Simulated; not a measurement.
# Charge state −1 of Cl_i (4-fold void) in ThCl4 (I4_1/amd)

One charge state (−1) of a self-interstitial in ThCl4 (I4_1/amd), run in a cell of 40 host atoms with 1 Cl put in.

Calculated with an electronic-structure code; plane-wave PAW DFT, PBEsol; relaxation and single points of a defect supercell at fixed charge in a uniform background.

**1. The starting structure**

The cell holds 41 atoms: 8 Th and 33 Cl. Its edges and angles: a = 11.295 Å, b = 11.295 Å, c = 11.947 Å, α = 58.1°, β = 58.1°, γ = 63.9°. It derives from ThCl4 (space group I4_1/amd). Nearest the centre at fractional (0.375, 0.875, 0.396): Cl41 at 0.00 Å, Cl18 at 2.38 Å, Cl10 at 2.38 Å, Cl27 at 2.38 Å, Cl37 at 2.38 Å, Th2 at 3.23 Å, Cl34 at 3.41 Å, Cl30 at 3.41 Å. The cell carries charge −1.

Known beforehand: the electronic dielectric constant, (4.06, 4.06, 3.65), and the static one, (11.69, 11.69, 6.61), from a response run on this crystal (DFPT, PBEsol) at that run's own cell.

The cell's shortest repeat is 11.3 Å.

**2. Relaxation, PBEsol**

Each atom starts 0.05 Å or so off its site in a random direction: a symmetric start keeps its symmetry, and would miss off-centre moves and Jahn–Teller distortions. Forces are taken at the zone centre alone. The cell holds 1 electron more than the neutral one, with a uniform background that keeps it neutral on the whole.

The input, qm1.relax/input.yaml:

```yaml
crystal:
  lattice:
    - [0.0, 8.44763865, 7.49706721]
    - [8.44763865, 0.0, 7.49706721]
    - [8.44763865, 8.44763865, 0.0]
  atoms:
    - { symbol: Th, position: [0.125, 0.625, 0.875] }
    - { symbol: Th, position: [0.375, 0.875, 0.125] }
    - { symbol: Th, position: [0.625, 0.125, 0.375] }
    - { symbol: Th, position: [0.875, 0.375, 0.625] }
    - { symbol: Th, position: [0.0, 0.0, 0.0] }
    - { symbol: Th, position: [0.25, 0.25, 0.25] }
    - { symbol: Th, position: [0.5, 0.5, 0.5] }
    - { symbol: Th, position: [0.75, 0.75, 0.75] }
    - { symbol: Cl, position: [0.12067919, 0.80618994, 0.19381006] }
    - { symbol: Cl, position: [0.37067919, 0.05618994, 0.44381006] }
    - { symbol: Cl, position: [0.62067919, 0.30618994, 0.69381006] }
    - { symbol: Cl, position: [0.87067919, 0.55618994, 0.94381006] }
    - { symbol: Cl, position: [0.24567919, 0.43118994, 0.75432081] }
    - { symbol: Cl, position: [0.49567919, 0.68118994, 0.00432081] }
    - { symbol: Cl, position: [0.74567919, 0.93118994, 0.25432081] }
    - { symbol: Cl, position: [0.99567919, 0.18118994, 0.50432081] }
    - { symbol: Cl, position: [0.12932081, 0.44381006, 0.37067919] }
    - { symbol: Cl, position: [0.37932081, 0.69381006, 0.62067919] }
    - { symbol: Cl, position: [0.62932081, 0.94381006, 0.87067919] }
    - { symbol: Cl, position: [0.87932081, 0.19381006, 0.12067919] }
    - { symbol: Cl, position: [0.00432081, 0.81881006, 0.68118994] }
    - { symbol: Cl, position: [0.25432081, 0.06881006, 0.93118994] }
    - { symbol: Cl, position: [0.50432081, 0.31881006, 0.18118994] }
    - { symbol: Cl, position: [0.75432081, 0.56881006, 0.43118994] }
    - { symbol: Cl, position: [0.06881006, 0.25432081, 0.74567919] }
    - { symbol: Cl, position: [0.31881006, 0.50432081, 0.99567919] }
    - { symbol: Cl, position: [0.56881006, 0.75432081, 0.24567919] }
    - { symbol: Cl, position: [0.81881006, 0.00432081, 0.49567919] }
    - { symbol: Cl, position: [0.19381006, 0.87932081, 0.80618994] }
    - { symbol: Cl, position: [0.44381006, 0.12932081, 0.05618994] }
    - { symbol: Cl, position: [0.69381006, 0.37932081, 0.30618994] }
    - { symbol: Cl, position: [0.94381006, 0.62932081, 0.55618994] }
    - { symbol: Cl, position: [0.05618994, 0.37067919, 0.12932081] }
    - { symbol: Cl, position: [0.30618994, 0.62067919, 0.37932081] }
    - { symbol: Cl, position: [0.55618994, 0.87067919, 0.62932081] }
    - { symbol: Cl, position: [0.80618994, 0.12067919, 0.87932081] }
    - { symbol: Cl, position: [0.18118994, 0.99567919, 0.31881006] }
    - { symbol: Cl, position: [0.43118994, 0.24567919, 0.56881006] }
    - { symbol: Cl, position: [0.68118994, 0.49567919, 0.81881006] }
    - { symbol: Cl, position: [0.93118994, 0.74567919, 0.06881006] }
  supercell: [1, 1, 1]
  defects:
    - { interstitial: { symbol: Cl, position: [0.375, 0.875, 0.395513] } }
total_charge: -1
basis:
  ecutwfc: 420
  xc_grid: 2
hamiltonian:
  xc: pbesol
kpoints:
  mp_grid: { grid: [1, 1, 1] }
scf:
  occupations: { method: fixed }
  max_iter: 60
output:
  forces: true
  charged_corrections: { epsilon: [4.06, 4.06, 3.65], static_epsilon: [11.69, 11.69, 6.61] }
relax:
  f_tol: 0.03
  max_steps: 80
  random_displacement: { amplitude: 0.05, seed: 2070 }
checkpoint:
  write: "../qm1.relax.run"
  compress: false
  write_wavefunctions: true
  write_every: 100000
```

Started as:

```console
$ dft run input.yaml --threads 4 --pin off --max-ram 7536MiB --backend cpu --events-out ev --progress --plain --runs-dir out
```

Numbers of over 12 decimals in the logs are rounded to 6 here.

What it wrote:

```text
[... repeated set-up lines and file paths are left out, and long positions are rounded to six places ...]
Engine: dft, aarch64-unknown-linux-gnu
Pseudopotentials: kind: paw
Pseudopotential: Th, paw, valence charge 12, recommended cutoff 420 eV (normal), Th.paw
Pseudopotential: Cl, paw, valence charge 7, recommended cutoff 420 eV (normal), Cl.paw
Functional definition: PBEsol
  exchange = pbesol_x
  correlation = pbesol_c
Crystal: 41 atoms, lattice volume = 1070.020 Å³
Basis set: ecut = 420 eV, 20853 PW (Γ), exchange–correlation on 160×160×160 points (8 copies of the dense FFT grid, shifted against one another)
Bands: 205, of which v1, the nominal top of the filled ones, is band 164 counted from 1 (163 counted from 0)
Symmetry: 1 space group operations
k-points: 1
Non-local potential: Th, projectors of the file, l = 0: 3, l = 1: 2, l = 2: 2, l = 3: 3
Non-local potential: Cl, projectors of the file, l = 0: 2, l = 1: 2, l = 2: 2
PAW form: soft (Blöchl's): semilocal exchange-correlation on the pseudo side does not see the compensation charge
PAW frozen core: Th, regenerated for the run's functional, and the local potential with it (the file was generated under x = pbe(κ = 0.804, μ = 0.219515), c = pbe(β = 0.066725))
PAW frozen core: Cl, regenerated for the run's functional, and the local potential with it (the file was generated under x = pbe(κ = 0.804, μ = 0.219515), c = pbe(β = 0.066725))
PAW one-centre angular grid: Th, 590 points (default); XC on 64 Gauss nodes
PAW one-centre angular grid: Cl, 110 points (default); XC on 64 Gauss nodes
Initial density: superposition of atomic densities (neutral atoms scaled as one to the charged cell's electrons: chi_scale 0, normalization atom), corrected by the library's trained network
Initial wavefunctions: pseudopotential atomic-orbital guess
Functional: x = pbesol(κ = 0.804, μ = 0.123457), c = pbesol(β = 0.046)
SCF iter   1: F=—  HF=-139531.055348 eV  |F-HF|=—  |Δ(HF+E_count)|=         —  Δρ=8.50e-3  dr2=1.70e0  ethr=1.77e-3  ⟨swp⟩=4.0  Hψ=655  notcnv=0  defer=32
preconditioner: auto → Resta (q_TF=auto, 2.240 Å⁻¹)  ε∞=4.7  [insulator: Δε(μ)=1.681 eV  Ē_g=10.371 eV  n_scr=192 (ndim 8)  ℏωp=20.1 eV  f_vac=0.059  ε∞_Penn≈4.7]
SCF iter   2: F=—  HF=-139530.670020 eV  |F-HF|=—  |Δ(HF+E_count)|=   3.85e-1  Δρ=3.63e-3  dr2=2.59e-1  ethr=5.19e-4  ⟨swp⟩=3.0  Hψ=323  notcnv=0  defer=39
SCF iter   3: F=—  HF=-139530.620274 eV  |F-HF|=—  |Δ(HF+E_count)|=   4.97e-2  Δρ=1.30e-3  dr2=3.49e-2  ethr=7.89e-5  ⟨swp⟩=4.0  Hψ=434  notcnv=0  defer=39
SCF iter   4: F=—  HF=-139530.617361 eV  |F-HF|=—  |Δ(HF+E_count)|=   2.91e-3  Δρ=6.16e-4  dr2=8.18e-3  ethr=1.06e-5  ⟨swp⟩=3.0  Hψ=342  notcnv=0  defer=39
SCF iter   5: F=—  HF=-139530.618508 eV  |F-HF|=—  |Δ(HF+E_count)|=   1.15e-3  Δρ=2.03e-4  dr2=8.07e-4  ethr=2.49e-6  ⟨swp⟩=3.0  Hψ=365  notcnv=0  defer=39
SCF iter   6: F=—  HF=-139530.618776 eV  |F-HF|=—  |Δ(HF+E_count)|=   2.68e-4  Δρ=6.28e-5  dr2=7.86e-5  ethr=2.46e-7  ⟨swp⟩=3.0  Hψ=282  notcnv=0  defer=39
SCF iter   7: F=-139530.618841 eV  HF=-139530.618839 eV  |F-HF|=1.56e-6  |Δ(HF+E_count)|=   6.35e-5  Δρ=2.31e-5  dr2=1.14e-5  ethr=6.86e-9  ⟨swp⟩=6.0  Hψ=643  notcnv=0
SCF 1 converged in 7 iterations: F = -139530.618841 eV  dr2 = 1.14e-5
  greatest PAW one-centre occupation: 0.980 electrons in one spin orbital (limit 2), on the Th atom at site 7 (counted from 0), in its partial waves of l = 0
relax step   1: F+E_penalty+E_count = -139530.61884082 eV  Δ(F+E_penalty+E_count) = +0.000e0 eV  max|allowed force component| = 4.564e0 eV/Å  Δτ_max = 0.0000 Å  (7 SCF iters, dr2 threshold 2.25e-5 eV, accepted)
[... the SCF cycles and remarks between the steps are left out from here to the last step ...]
relax step   2: F+E_penalty+E_count = -139533.16764844 eV  Δ(F+E_penalty+E_count) = -2.549e0 eV  max|allowed force component| = 2.993e0 eV/Å  Δτ_max = 0.1949 Å  (5 SCF iters, dr2 threshold 1.00e-4 eV, accepted)
relax step   3: F+E_penalty+E_count = -139534.68883292 eV  Δ(F+E_penalty+E_count) = -1.521e0 eV  max|allowed force component| = 1.855e0 eV/Å  Δτ_max = 0.1949 Å  (5 SCF iters, dr2 threshold 1.00e-4 eV, accepted)
relax step   4: F+E_penalty+E_count = -139535.56036549 eV  Δ(F+E_penalty+E_count) = -8.715e-1 eV  max|allowed force component| = 9.994e-1 eV/Å  Δτ_max = 0.1948 Å  (5 SCF iters, dr2 threshold 1.00e-4 eV, accepted)
relax step   5: F+E_penalty+E_count = -139536.01769126 eV  Δ(F+E_penalty+E_count) = -4.573e-1 eV  max|allowed force component| = 5.397e-1 eV/Å  Δτ_max = 0.2000 Å  (4 SCF iters, dr2 threshold 1.00e-4 eV, accepted)
relax step   6: F+E_penalty+E_count = -139536.32246623 eV  Δ(F+E_penalty+E_count) = -3.048e-1 eV  max|allowed force component| = 1.598e-1 eV/Å  Δτ_max = 0.1981 Å  (5 SCF iters, dr2 threshold 8.46e-5 eV, accepted)
relax step   7: F+E_penalty+E_count = -139536.45179340 eV  Δ(F+E_penalty+E_count) = -1.293e-1 eV  max|allowed force component| = 1.034e-1 eV/Å  Δτ_max = 0.2000 Å  (6 SCF iters, dr2 threshold 2.24e-6 eV, accepted)
relax step   8: F+E_penalty+E_count = -139536.51460752 eV  Δ(F+E_penalty+E_count) = -6.281e-2 eV  max|allowed force component| = 5.100e-2 eV/Å  Δτ_max = 0.2000 Å  (6 SCF iters, dr2 threshold 9.38e-7 eV, accepted)
relax step   9: F+E_penalty+E_count = -139536.53435439 eV  Δ(F+E_penalty+E_count) = -1.975e-2 eV  max|allowed force component| = 3.953e-2 eV/Å  Δτ_max = 0.1799 Å  (7 SCF iters, accepted)
relax step  10: F+E_penalty+E_count = -139536.53395505 eV  Δ(F+E_penalty+E_count) = +3.993e-4 eV  max|allowed force component| = 5.910e-2 eV/Å  Δτ_max = 0.0334 Å  (6 SCF iters, rejected (line search))
SCF iter   1: F=—  HF=-139536.534826 eV  |F-HF|=—  |Δ(HF+E_count)|=         —  Δρ=3.98e-4  dr2=2.72e-3  ethr=7.50e-6  ⟨swp⟩=7.0  Hψ=442  notcnv=0  defer=39
SCF iter   2: F=—  HF=-139536.534312 eV  |F-HF|=—  |Δ(HF+E_count)|=   5.14e-4  Δρ=1.92e-4  dr2=4.32e-4  ethr=8.30e-7  ⟨swp⟩=5.0  Hψ=288  notcnv=0  defer=39
SCF iter   3: F=—  HF=-139536.534248 eV  |F-HF|=—  |Δ(HF+E_count)|=   6.37e-5  Δρ=5.47e-5  dr2=3.28e-5  ethr=1.32e-7  ⟨swp⟩=2.0  Hψ=288  notcnv=0  defer=39
SCF iter   4: F=—  HF=-139536.535802 eV  |F-HF|=—  |Δ(HF+E_count)|=   1.55e-3  Δρ=1.05e-5  dr2=2.25e-6  ethr=9.99e-9  ⟨swp⟩=3.0  Hψ=343  notcnv=0  defer=38
SCF iter   5: F=—  HF=-139536.535803 eV  |F-HF|=—  |Δ(HF+E_count)|=   4.40e-7  Δρ=3.88e-6  dr2=2.65e-7  ethr=6.85e-10  ⟨swp⟩=2.0  Hψ=291  notcnv=0  defer=38
SCF iter   6: F=-139536.535803 eV  HF=-139536.535803 eV  |F-HF|=3.78e-9  |Δ(HF+E_count)|=   1.35e-7  Δρ=1.17e-6  dr2=3.19e-8  ethr=3.05e-11  ⟨swp⟩=4.0  Hψ=701  notcnv=0
SCF 11 converged in 6 iterations: F = -139536.535803 eV  dr2 = 3.19e-8
relax step  11: F+E_penalty+E_count = -139536.53580268 eV  Δ(F+E_penalty+E_count) = -1.448e-3 eV  max|allowed force component| = 7.002e-3 eV/Å  Δτ_max = 0.0163 Å  (6 SCF iters, accepted)
NSCF: frozen V_eff on 1 k-points
the band table was solved once a step of the walk had ended and its energy, with any forces and stress, was formed, with the checks that follow a solve (979 applications of the Hamiltonian). They found nothing against the state; [...]
SCF converged after 6 iterations
Free energy (F): -139536.535803 eV
Harris-Foulkes:  -139536.535803 eV  (|F-HF|=3.78e-9)
Internal energy: -139536.535803 eV  (E = F + TS)
E sigma→0 (E₀):  -139536.535803 eV
Fermi energy:    4.461016 eV
--- Per-component energies (eV) ---
  E_band       = -1165.882843
  E_kinetic    = 7135.531335
  E_local      = -12596.912540  (includes V_loc(G=0)·N_el)
  E_nonlocal   = 2232.497001
  E_hartree    = 3898.653646
  E_xc         = -6599.866358
  E_vxc        = -5445.734712  (∫ρ·V_xc dr)
  E_paw        = -116167.011665  (= ΣΔE_a)
  E_vpaw       = -288.573394  (= ΣTr[D̂ρ^β])
  E_aug_tail   = 0.003098  (compensation charges beyond the density's cutoff)
  E_ewald      = -17443.117208
  E_core_change = 3.686888  (= ΣΔE_core)
  E_smearing   = -0.000000  (= −TS)
  E_closure    = 0.000000  (closes the sum)
  E_deformation_potential = -12.454787  (in the stress; not in F)
  Σ components = -139536.535803   (vs F -139536.535803, Δ=0.00e0)
--- Forces (eV/Å), atoms counted from 1 ---
  atom   1  Th     0.00311811    -0.00000829     0.00028710
  atom   2  Th    -0.00002792    -0.00170577    -0.00265846
  [... 3 atoms left out ...]
  atom   6  Th     0.00218825    -0.00324187     0.00190214
  atom   7  Th     0.00335526    -0.00202622    -0.00298108
  [... 2 atoms left out ...]
  atom  10  Cl    -0.00417633     0.00091469     0.00217634
  [... 7 atoms left out ...]
  atom  18  Cl    -0.00231897    -0.00019467     0.00334515
  [... 8 atoms left out ...]
  atom  27  Cl     0.00700336     0.00351620    -0.00082805
  [... 2 atoms left out ...]
  atom  30  Cl     0.00114567    -0.00260598     0.00094575
  [... 3 atoms left out ...]
  atom  34  Cl     0.00125773     0.00103558     0.00129479
  [... 2 atoms left out ...]
  atom  37  Cl     0.00195667    -0.00177803     0.00235596
  [... 3 atoms left out ...]
  atom  41  Cl    -0.00275993    -0.00499228    -0.00511935
  max |Σ_I F_I| component: 5.05e-5 eV/Å
--- Charged-cell corrections in eV (Makov–Payne, q = -1.000 e, ε = [11.690, 11.690, 6.610]) ---
  F (periodic)     = -139536.535803  (uncorrected; the corrections below are reported, never added to it)
  E_corr1          = +0.210126  (monopole, q²α_M/2ε̄L, of the cell on which ε is isotropic)
  F Makov-Payne    = -139536.325676  (F + E_corr1; no measured alignment; for a localised charge, not one spread in a band: unchecked)
  no potential alignment in this run, which stands beside a crystal: run the host's input off dft write-host-input, and read the two finished runs by dft place-levels (neither reads a slab, a wire or a sheet, whose cell leaves a vacuum)
--- Band table (eV) ---
  k-point 0: bands = ["-33.6343", "-33.6248", "-33.6228", "-33.6196", [... 197 left out ...] "8.5511", "8.5559", "8.5767", "8.5861"]
--- Relaxed structure (11 steps of the walk, 10 accepted, 0 SCFs on fresh bases) ---
  F+E_penalty+E_count = -139536.53580268 eV   max|allowed force component| = 7.002e-3 eV/Å
  atoms:
    - { symbol: Th, position: [0.130756, 0.628361, 0.874005] }
    - { symbol: Th, position: [0.374993, 0.862913, 0.145860] }
    [... 3 atoms left out ...]
    - { symbol: Th, position: [0.245515, 0.250867, 0.252944] }
    - { symbol: Th, position: [0.497408, 0.521127, 0.486836] }
    [... 2 atoms left out ...]
    - { symbol: Cl, position: [0.356711, 0.075473, 0.456159] }
    [... 7 atoms left out ...]
    - { symbol: Cl, position: [0.415795, 0.631002, 0.686721] }
    [... 8 atoms left out ...]
    - { symbol: Cl, position: [0.620720, 0.710953, 0.195858] }
    [... 2 atoms left out ...]
    - { symbol: Cl, position: [0.464234, 0.096797, 0.095444] }
    [... 3 atoms left out ...]
    - { symbol: Cl, position: [0.348940, 0.574487, 0.337426] }
    [... 2 atoms left out ...]
    - { symbol: Cl, position: [0.146284, 1.057329, 0.261378] }
    [... 3 atoms left out ...]
    - { symbol: Cl, position: [0.332420, 0.801084, 0.423960] }
```

Wall time 46 s (4 threads of Arm Neoverse V1, shared host); peak memory 1.1 GiB; 2.9 min of CPU time.

Relaxation path:

| step | energy less that of the first step (eV) | largest force component (eV/Å) |
| --- | --- | --- |
| 1 | 0.0000 | 4.5644 |
| 2 | -2.5488 | 2.9925 |
| 3 | -4.0700 | 1.8549 |
| 4 | -4.9415 | 0.9994 |
| 5 | -5.3988 | 0.5397 |
| 6 | -5.7036 | 0.1598 |
| 7 | -5.8330 | 0.1034 |
| 8 | -5.8958 | 0.0510 |
| 9 | -5.9155 | 0.0395 |
| 10 | -5.9151 | 0.0591 |
| 11 | -5.9170 | 0.0070 |

Relaxation step 10 was tried and not accepted.

The atoms that moved most (Å, from the sites as typed, ahead of the random displacement, the mean shift of all atoms taken out):

| atom | dx | dy | dz | length |
| --- | --- | --- | --- | --- |
| Cl41 | -0.383 | -0.132 | -0.871 | 0.961 |
| Cl18 | 0.028 | 0.854 | -0.195 | 0.876 |
| Cl37 | 0.036 | -0.792 | 0.203 | 0.819 |
| Cl27 | -0.787 | 0.006 | 0.067 | 0.789 |
| Cl34 | -0.743 | -0.005 | -0.023 | 0.744 |
| Cl13 | 0.047 | -0.519 | 0.149 | 0.542 |
| Cl30 | 0.057 | 0.492 | -0.088 | 0.503 |
| Cl10 | 0.268 | -0.026 | 0.042 | 0.272 |

The largest force component ends at 0.0070 eV/Å, within the tolerance of 0.03 eV/Å. The energy fell by 5.92 eV, counted from the randomly displaced start.

Neighbours of Cl41 at the end:

| atom | distance (Å) |
| --- | --- |
| Th7 | 2.795 |
| Th2 | 2.812 |
| Cl37 | 3.095 |
| Cl18 | 3.096 |
| Cl27 | 3.113 |
| Cl34 | 3.135 |
| Cl10 | 3.457 |
| Cl21 | 3.506 |

(Part 1 of 2 ends here.)

[Logs are printed without paths, hosts, clocks, repeated set-up lines and the standing remarks that a program may print on its own settings, such as how far it seeks lower states.]

[Hosts, paths, dates, database ids (printed as entryN), source tags and the programs' standing remarks are cut or masked in the printed files.]

[A defect's name tells the site on which it was built; relaxed atoms can leave that site.]

[For some hosts the program warned that the k-mesh of the response run may be too coarse for force constants and the static dielectric constant; such warnings are not shown here.]
